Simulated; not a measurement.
# SrAl2S4 (Cccm):H_i (+1), local modes and isotope shifts

Which modes are local to H_i in SrAl2S4 (Cccm), and how do they shift with mass?

Main program and level: unnamed code; plane-wave PAW DFT, PBEsol; finite-displacement force constants among the atoms nearest to a defect, the others at rest.

## Step 1: The structure

The cell holds 57 atoms: 8 Sr, 16 Al, 32 S and 1 H. Its edges and angles: a = 14.695 Å, b = 11.978 Å, c = 11.937 Å, α = 75.8°, β = 52.2°, γ = 52.0°. It derives from SrAl2S4 (space group Cccm). Nearest the centre at fractional (0.287, 0.713, 0.715): H57 at 1.43 Å, S26 at 1.46 Å, S30 at 1.98 Å, Al14 at 2.70 Å, Sr6 at 2.79 Å, Sr2 at 2.83 Å, Al10 at 2.88 Å, S48 at 3.12 Å. The cell carries charge +1.

The cell's shortest repeat is 11.8 Å.

## Step 2: Vibrational modes, charge +1

Displacing only the atoms next to the defect is far cheaper than the whole cell and serves for modes that stay there; each atom costs up to six self-consistent solves.

The 7 atoms nearest to the defect's light atom are displaced in turn, the others stay at rest.

phon.qp1/input.yaml

```yaml
crystal:
  lattice:
    - [0.0, 10.36681709, 10.41477452]
    - [5.91708563, 0.0, 10.41477452]
    - [5.91708563, 10.36681709, 0.0]
  atoms:
    - { symbol: Sr, position: [0.37145782149, 0.88003999948, 0.12730506614] }
    - { symbol: Sr, position: [0.36218729317, 0.90174034775, 0.64209793125] }
    - { symbol: Sr, position: [0.87407832466, 0.37485230313, 0.12739296829] }
    - { symbol: Sr, position: [0.87179498775, 0.37877298, 0.62580278753] }
    - { symbol: Sr, position: [0.11970457477, 0.62643259667, 0.37636650184] }
    - { symbol: Sr, position: [0.11018284004, 0.62768101245, 0.89563114073] }
    - { symbol: Sr, position: [0.62438918398, 0.12517935219, 0.37623565608] }
    - { symbol: Sr, position: [0.62184449499, 0.12604680267, 0.87976100893] }
    - { symbol: Al, position: [0.1165240463, 0.88319810797, 0.11900816697] }
    - { symbol: Al, position: [0.10761505621, 0.89428914293, 0.62087720759] }
    - { symbol: Al, position: [0.61959513129, 0.3807806409, 0.11674100538] }
    - { symbol: Al, position: [0.61717375611, 0.37705483178, 0.62335010015] }
    - { symbol: Al, position: [0.38038347209, 0.61538476445, 0.3669241929] }
    - { symbol: Al, position: [0.37811425389, 0.62035447429, 0.88084324385] }
    - { symbol: Al, position: [0.87965353125, 0.11909543218, 0.38079794214] }
    - { symbol: Al, position: [0.87996515779, 0.12033778522, 0.88252060126] }
    - { symbol: Al, position: [0.36744714037, 0.13242828789, 0.37200592477] }
    - { symbol: Al, position: [0.36886100386, 0.13333628482, 0.87272621545] }
    - { symbol: Al, position: [0.86421806317, 0.63203418339, 0.37420137072] }
    - { symbol: Al, position: [0.86631485935, 0.63225045846, 0.8726773986] }
    - { symbol: Al, position: [0.12637681588, 0.36994433799, 0.13734650915] }
    - { symbol: Al, position: [0.12616736426, 0.37578781875, 0.63329728705] }
    - { symbol: Al, position: [0.62543473923, 0.87033782988, 0.13745945385] }
    - { symbol: Al, position: [0.62944600357, 0.87279189763, 0.63454871192] }
    - { symbol: S, position: [0.32151095247, 0.67936426604, 0.09051558918] }
    - { symbol: S, position: [0.31297955315, 0.65717647711, 0.59478553986] }
    - { symbol: S, position: [0.8216878868, 0.17814163447, 0.09288212394] }
    - { symbol: S, position: [0.82392930469, 0.17522793536, 0.5916655914] }
    - { symbol: S, position: [0.17270072995, 0.82546613593, 0.41123839603] }
    - { symbol: S, position: [0.17405542891, 0.82475890798, 0.90715495627] }
    - { symbol: S, position: [0.6728649285, 0.32414688215, 0.41191769237] }
    - { symbol: S, position: [0.67788634916, 0.32373780682, 0.90591445899] }
    - { symbol: S, position: [0.33832500726, 0.16115392855, 0.07911670382] }
    - { symbol: S, position: [0.33862158425, 0.16819473441, 0.57554721201] }
    - { symbol: S, position: [0.83548963125, 0.6587547289, 0.08006051565] }
    - { symbol: S, position: [0.83798965901, 0.65976099638, 0.57781274332] }
    - { symbol: S, position: [0.15629154134, 0.34241692122, 0.42903402331] }
    - { symbol: S, position: [0.15632264487, 0.34151712957, 0.93128730218] }
    - { symbol: S, position: [0.65452536899, 0.84492234717, 0.43186536672] }
    - { symbol: S, position: [0.65508965158, 0.84287063318, 0.93158300153] }
    - { symbol: S, position: [0.41341639482, 0.91825956281, 0.34192450792] }
    - { symbol: S, position: [0.41700898805, 0.91976842445, 0.83721937567] }
    - { symbol: S, position: [0.91277411896, 0.41896127323, 0.33720842789] }
    - { symbol: S, position: [0.91581931192, 0.41901652337, 0.83416186145] }
    - { symbol: S, position: [0.08030510783, 0.08385644272, 0.1681313537] }
    - { symbol: S, position: [0.08321254428, 0.08340067217, 0.66897511481] }
    - { symbol: S, position: [0.58075384306, 0.58384202965, 0.16761510768] }
    - { symbol: S, position: [0.57307480977, 0.58796344228, 0.66073195356] }
    - { symbol: S, position: [0.07783494169, 0.58357051155, 0.17364670417] }
    - { symbol: S, position: [0.07839952692, 0.58790459594, 0.67183237884] }
    - { symbol: S, position: [0.58154553788, 0.08129614391, 0.17017310104] }
    - { symbol: S, position: [0.58142736984, 0.0852800349, 0.6707234619] }
    - { symbol: S, position: [0.41624924091, 0.4154492492, 0.32500248593] }
    - { symbol: S, position: [0.41382919744, 0.4184453362, 0.83668606292] }
    - { symbol: S, position: [0.9161510171, 0.91813457991, 0.33197234031] }
    - { symbol: S, position: [0.91761360229, 0.91801522393, 0.83386234611] }
    - { symbol: H, position: [0.42229866165, 0.64542199449, 0.57297946451] }
  host:
    repeats: [1, 1, 1]
    atoms:
      - { symbol: Sr, position: [0.375, 0.875, 0.125] }
      - { symbol: Sr, position: [0.375, 0.875, 0.625] }
      # ... 54 more atoms of the perfect host
total_charge: 1
basis:
  ecutwfc: 700
  xc_grid: 2
hamiltonian:
  xc: pbesol
kpoints:
  mp_grid: { grid: [1, 1, 1] }
scf:
  occupations: { method: fermi_dirac, width: 0.01 }
  max_iter: 60
output: {}
checkpoint:
  read: "../qp1.relax_smeared.run"
  write: "../phon.qp1.run"
  compress: false
  write_wavefunctions: false
  write_every: 100000
phonons:
  supercell: [1, 1, 1]
  displaced_sites: [1, 11, 12, 25, 30, 47, 56]
```

Run with:

```console
$ dft run input.yaml --threads 4 --pin off --max-ram 7536MiB --backend cpu --events-out ev --progress --plain --runs-dir out
```

Numbers of over 12 decimals in the logs are rounded to 6 here.

The program printed:

```text
[... repeated set-up lines and file paths are left out, and long positions are rounded to six places ...]
Engine: dft, x86_64-unknown-linux-gnu
Pseudopotentials: kind: paw
Pseudopotential: Sr, paw, valence charge 10, recommended cutoff 420 eV (normal), Sr.paw
Pseudopotential: Al, paw, valence charge 3, recommended cutoff 420 eV (normal), Al.paw
Pseudopotential: S, paw, valence charge 6, recommended cutoff 420 eV (normal), S.paw
Pseudopotential: H, paw, valence charge 1, recommended cutoff 420 eV (normal), H.paw
Functional definition: PBEsol
  exchange = pbesol_x
  correlation = pbesol_c
Crystal: 57 atoms, lattice volume = 1277.713 Å³
Basis set: ecut = 700 eV, 53781 PW (Γ), exchange–correlation on 256×216×216 points (8 copies of the dense FFT grid, shifted against one another)
Bands: 217, of which v1, the nominal top of the filled ones, is band 160 counted from 1 (159 counted from 0)
Symmetry: 1 space group operations
k-points: 1
Non-local potential: Sr, projectors of the file, l = 0: 3, l = 1: 2, l = 2: 2
Non-local potential: Al, projectors of the file, l = 0: 2, l = 1: 2, l = 2: 1
Non-local potential: S, projectors of the file, l = 0: 2, l = 1: 2, l = 2: 2
Non-local potential: H, projectors of the file, l = 0: 2, l = 1: 1
PAW form: soft (Blöchl's): semilocal exchange-correlation on the pseudo side does not see the compensation charge
PAW frozen core: Sr, regenerated for the run's functional, and the local potential with it (the file was generated under x = pbe(κ = 0.804, μ = 0.219515), c = pbe(β = 0.066725))
PAW frozen core: Al, regenerated for the run's functional, and the local potential with it (the file was generated under x = pbe(κ = 0.804, μ = 0.219515), c = pbe(β = 0.066725))
PAW frozen core: S, regenerated for the run's functional, and the local potential with it (the file was generated under x = pbe(κ = 0.804, μ = 0.219515), c = pbe(β = 0.066725))
PAW one-centre angular grid: Sr, 110 points (default); XC on 64 Gauss nodes
PAW one-centre angular grid: Al, 110 points (default); XC on 64 Gauss nodes
PAW one-centre angular grid: S, 110 points (default); XC on 64 Gauss nodes
PAW one-centre angular grid: H, 110 points (default); XC on 64 Gauss nodes
Initial density: read from a saved state, or passed on in memory by an earlier SCF of this step, an earlier step, the calling program or the single point that the run made first
Initial wavefunctions: those read from a saved state, or passed on in memory by an earlier step or the calling program
Functional: x = pbesol(κ = 0.804, μ = 0.123457), c = pbesol(β = 0.046)
iter 1 solved again at ethr=6.94e-12 eV; its pass at ethr=3.10e-3 eV (dr2=2.22e-8 eV) is discarded
SCF iter   1: F=—  HF=-64750.218492 eV  |F-HF|=—  |Δ(HF+E_count)|=         —  Δρ=9.63e-7  dr2=2.22e-8  ethr=6.94e-12  ⟨swp⟩=3.0  Hψ=607  notcnv=0
preconditioner: auto → Resta (q_TF=auto, 2.166 Å⁻¹)  ε∞=3.5  [insulator: Δε(μ)=3.423 eV  Ē_g=11.391 eV  σ=0.010 eV  W_gap=1.00  n_scr=192 (ndim 8)  ℏωp=18.1 eV  f_vac=0.036  D(μ)=0.00/eV (n_scr^D=0)  ε∞_Penn≈3.5]
SCF iter   2: F=—  HF=-64750.218492 eV  |F-HF|=—  |Δ(HF+E_count)|=   1.95e-9  Δρ=5.20e-7  dr2=5.43e-9  ethr=6.94e-12  ⟨swp⟩=2.0  Hψ=243  notcnv=0
SCF iter   3: F=—  HF=-64750.218492 eV  |F-HF|=—  |Δ(HF+E_count)|=   3.50e-9  Δρ=2.05e-7  dr2=1.01e-9  ethr=1.70e-12  ⟨swp⟩=2.0  Hψ=328  notcnv=0
SCF iter   4: F=-64750.218492 eV  HF=-64750.218492 eV  |F-HF|=7.28e-12  |Δ(HF+E_count)|=  9.75e-10  Δρ=3.25e-8  dr2=3.01e-11  ethr=1.00e-12  ⟨swp⟩=4.0  Hψ=989  notcnv=0
SCF 1 converged in 4 iterations: F = -64750.218492 eV  dr2 = 3.01e-11
[...]
SCF 2 converged in 7 iterations: F = -64750.218472 eV  dr2 = 3.25e-12
[...]
SCF 3 converged in 4 iterations: F = -64750.218461 eV  dr2 = 2.20e-12
[...]
SCF 4 converged in 8 iterations: F = -64750.218422 eV  dr2 = 1.37e-12
[...]
SCF 5 converged in 4 iterations: F = -64750.218454 eV  dr2 = 2.74e-12
[...]
SCF 6 converged in 8 iterations: F = -64750.218440 eV  dr2 = 1.71e-12
[...]
SCF 7 converged in 4 iterations: F = -64750.218449 eV  dr2 = 2.71e-12
[...]
SCF 8 converged in 8 iterations: F = -64750.218488 eV  dr2 = 1.96e-12
[...]
SCF 9 converged in 4 iterations: F = -64750.218479 eV  dr2 = 2.08e-12
[...]
SCF 10 converged in 8 iterations: F = -64750.218474 eV  dr2 = 1.96e-12
[...]
SCF 11 converged in 4 iterations: F = -64750.218480 eV  dr2 = 2.05e-12
[...]
SCF 12 converged in 7 iterations: F = -64750.218479 eV  dr2 = 6.05e-12
[...]
SCF 13 converged in 4 iterations: F = -64750.218472 eV  dr2 = 2.26e-12
[...]
SCF 14 converged in 8 iterations: F = -64750.218435 eV  dr2 = 1.20e-12
[...]
SCF 39 converged in 4 iterations: F = -64750.218461 eV  dr2 = 1.63e-12
[...]
SCF 40 converged in 8 iterations: F = -64750.218457 eV  dr2 = 1.05e-12
[...]
SCF 41 converged in 4 iterations: F = -64750.218448 eV  dr2 = 1.83e-12
[...]
SCF 42 converged in 7 iterations: F = -64750.218480 eV  dr2 = 3.31e-12
[...]
SCF 43 converged in 4 iterations: F = -64750.218479 eV  dr2 = 1.87e-12
SCF converged after 4 iterations
Free energy (F): -64750.218492 eV
Harris-Foulkes:  -64750.218492 eV  (|F-HF|=7.28e-12)
Internal energy: -64750.218492 eV  (E = F + TS)
E sigma→0 (E₀):  -64750.218492 eV
Fermi energy:    6.201535 eV
--- Per-component energies (eV) ---
  E_band       = -985.234073
  E_kinetic    = 5787.526670
  E_local      = -10274.925245  (includes V_loc(G=0)·N_el)
  E_nonlocal   = 2702.034978
  E_hartree    = 2968.200085
  E_xc         = -5101.992799
  E_vxc        = -4583.779023  (∫ρ·V_xc dr)
  E_paw        = -47127.569595  (= ΣΔE_a)
  E_vpaw       = -552.491654  (= ΣTr[D̂ρ^β])
  E_aug_tail   = 0.000013  (compensation charges beyond the density's cutoff)
  E_ewald      = -13706.855979
  E_core_change = 3.363381  (= ΣΔE_core)
  E_smearing   = -0.000000  (= −TS)
  E_closure    = -0.000000  (closes the sum)
  E_deformation_potential = 12.312432  (in the stress; not in F)
  Σ components = -64750.218492   (vs F -64750.218492, Δ=0.00e0)
--- Forces (eV/Å), atoms counted from 1 ---
  atom   1  Sr    -0.00088266     0.00142012    -0.00068698
  atom   2  Sr     0.00181021    -0.00119541     0.00138969
  [... 3 atoms left out ...]
  atom   6  Sr    -0.00034050     0.00098411     0.00125893
  [... 3 atoms left out ...]
  atom  10  Al    -0.00214682     0.00333390    -0.00170606
  [... 1 atom left out ...]
  atom  12  Al    -0.00032199     0.00004436     0.00180673
  [... 1 atom left out ...]
  atom  14  Al    -0.00052811     0.00000149     0.00155383
  [... 11 atoms left out ...]
  atom  26  S      0.00228521    -0.00646207    -0.00180532
  [... 3 atoms left out ...]
  atom  30  S      0.00040921    -0.00092635    -0.00041172
  [... 17 atoms left out ...]
  atom  48  S      0.00091366    -0.00082399    -0.00204725
  [... 5 atoms left out ...]
  atom  54  S      0.00070822    -0.00027202    -0.00272466
  [... 2 atoms left out ...]
  atom  57  H     -0.00072714     0.00114367     0.00242741
  max |Σ_I F_I| component: 6.35e-7 eV/Å
--- Band table (eV) ---
  k-point 0: bands = ["-29.1507", "-29.0154", "-29.0070", "-28.9794", [... 209 left out ...] "10.6908", "10.7170", "10.7524", "10.7657"]
--- Phonons: 42 displaced members + reference (amplitude 0.0025 Å, Σ member SCF iterations 245) ---
  symmetry images taken by strict's conditions (phonons.symmetry_images: auto; settled by no image being taken that strict refuses)
  force constants formed among 7 of 57 sites (Sr 1, Al 11, Al 12, S 25, S 30, S 47, H 56); the other 50 at rest. The modes move the named sites alone.
  the frequencies, the zero-point energy and the sums are of the block with the acoustic sum rule laid on its rows. Row sums over every site: 3.1e-4 eV/Å² at the most
  transpose residual: 1.6e-4 eV/Å²
  largest component of a force at the reference: 6.5e-3 eV/Å on a named site, 4.0e-3 eV/Å on a site at rest
  frequencies among the named sites at Γ of the cell (cm⁻¹): 86.66 113.39 124.35 129.27 148.20 173.95 192.07 195.82 213.19 233.12 273.12 290.53 342.75 360.78 362.89 404.16 426.64 459.32 488.56 636.69 2352.67
  unstable modes among the named sites: 0
  frequencies as built, with no sum rule (cm⁻¹): 86.66 113.39 124.35 129.27 148.20 173.95 192.07 195.82 213.19 233.12 273.12 290.53 342.75 360.78 362.89 404.16 426.64 459.32 488.57 636.67 2352.67
  zero-point energy: 0.496441 eV/cell   skipped modes (ω ≤ 0): 0
  not written: the harmonic force-constant file, the file of eigenvectors (these modes' are written with the force constants), the density of states and the dispersion, which are of every site
```

The job ended after 4.2 min (4 threads of Intel Xeon Platinum 8559C (Emerald Rapids), shared host; peak memory 2.7 GiB).

In the SCF lines HF is the Harris–Foulkes energy and dr2 the Hartree energy of the density residual, in eV; the loop may stop once dr2 is under the threshold and the program's other checks hold. Hψ counts applications of the Hamiltonian.

Frequencies (cm⁻¹): 87, 113, 124, 129, 148, 174, 192, 196, 213, 233, 273, 291, 343, 361, 363, 404, 427, 459, 489, 637, 2353.

The highest modes, neighbours within 0.3 cm⁻¹ together, with the atoms that hold the largest share of the mass-weighted motion:

| mode (cm⁻¹) | modes | mostly on | share |
| --- | --- | --- | --- |
| 2353 | 1 | H57 | 0.97 |
| 637 | 1 | H57 | 0.96 |
| 489 | 1 | H57 | 0.74 |
| 459 | 1 | Al12 | 0.62 |
| 427 | 1 | Al13 | 0.74 |
| 404 | 1 | Al12 | 0.50 |
| 363 | 1 | 2 Al atoms | 0.84 |
| 361 | 1 | 2 Al atoms | 0.86 |
| 343 | 1 | Al13 | 0.73 |
| 291 | 1 | S48 | 0.85 |
| 273 | 1 | S31 | 0.87 |
| 233 | 1 | Al12 and 2 S | 0.98 |

Displacements in the mode at 2353 cm⁻¹, the longest set to 1:

| atom | x | y | z |
| --- | --- | --- | --- |
| H57 | -0.14 | 0.63 | 0.77 |
| S26 | 0.00 | -0.02 | -0.02 |

The same force constants with one atom's mass changed (harmonic; one of equivalent atoms and modes; a selection: the three modes with most weight on each atom were tried, and rows pass where the shift fits the atom's share). 0.113 u is the muon, whose zero-point motion makes the harmonic value poor.

| atom | mass (u) | new mass (u) | mode (cm⁻¹) | with the new mass (cm⁻¹) | old over new |
| --- | --- | --- | --- | --- | --- |
| H57 | 1.008 | 0.113 | 2353 | 6915 | 0.340 |
| H57 | 1.008 | 2.014 | 2353 | 1691 | 1.392 |
| H57 | 1.008 | 2.014 | 637 | 473 | 1.345 |
| H57 | 1.008 | 3.016 | 2353 | 1403 | 1.677 |
| S48 | 32.060 | 33.968 | 404 | 400 | 1.010 |
| S48 | 32.060 | 33.968 | 290 | 284 | 1.024 |
| S26 | 32.060 | 33.968 | 213 | 208 | 1.026 |
| S26 | 32.060 | 33.968 | 192 | 189 | 1.015 |
| S26 | 32.060 | 33.968 | 148 | 144 | 1.027 |
| S48 | 32.060 | 33.968 | 129 | 127 | 1.016 |

## Step 3: Results

```json
{"atoms displaced": "7", "highest modes": "2353, 637, 489, 459 cm⁻¹", "highest mode lies on": "H57, share 0.97"}
```

**Reading.** The highest mode among the displaced atoms lies at 2353 cm⁻¹, with a share of 0.97 on H57. More than 3 % above the host's highest zone-centre mode (512 cm⁻¹, from a linear-response run of the host's unit cell, which may be at another functional or a lower cutoff, so it is good to some per cent) lie 2353 cm⁻¹ (H57), 637 cm⁻¹ (H57). A mode above the host's spectrum can't spread into the crystal, and holding atoms can only lower the highest mode, so that one is local unless the host has higher modes off the zone centre. In the relaxed cell the nearest neighbours of H57 are S26 at 1.38 Å, S48 at 2.66 Å and Sr2 at 2.81 Å. Deuterium moves the 2353 cm⁻¹ mode to 1691 cm⁻¹, a ratio of 1.392 against √2 = 1.414 for a hydrogen on a fixed wall. These values are harmonic: anharmonicity lowers a free stretch of hydrogen by some per cent, and for hydrogen in a short hydrogen bond or a bridge it is much larger. Limits: harmonic modes at zero temperature, the far atoms held, one cell of 57 atoms sampled at the zone centre, and PBEsol's own bond lengths, which move frequencies by a few per cent.

[Logs are printed without paths, hosts, clocks, repeated set-up lines and the standing remarks that a program may print on its own settings, such as how far it seeks lower states.]

[Hosts, paths, dates, database ids (printed as entryN), source tags and the programs' standing remarks are cut or masked in the printed files.]

[For some hosts the program warned that the k-mesh of the response run may be too coarse for force constants and the static dielectric constant; such warnings are not shown here.]
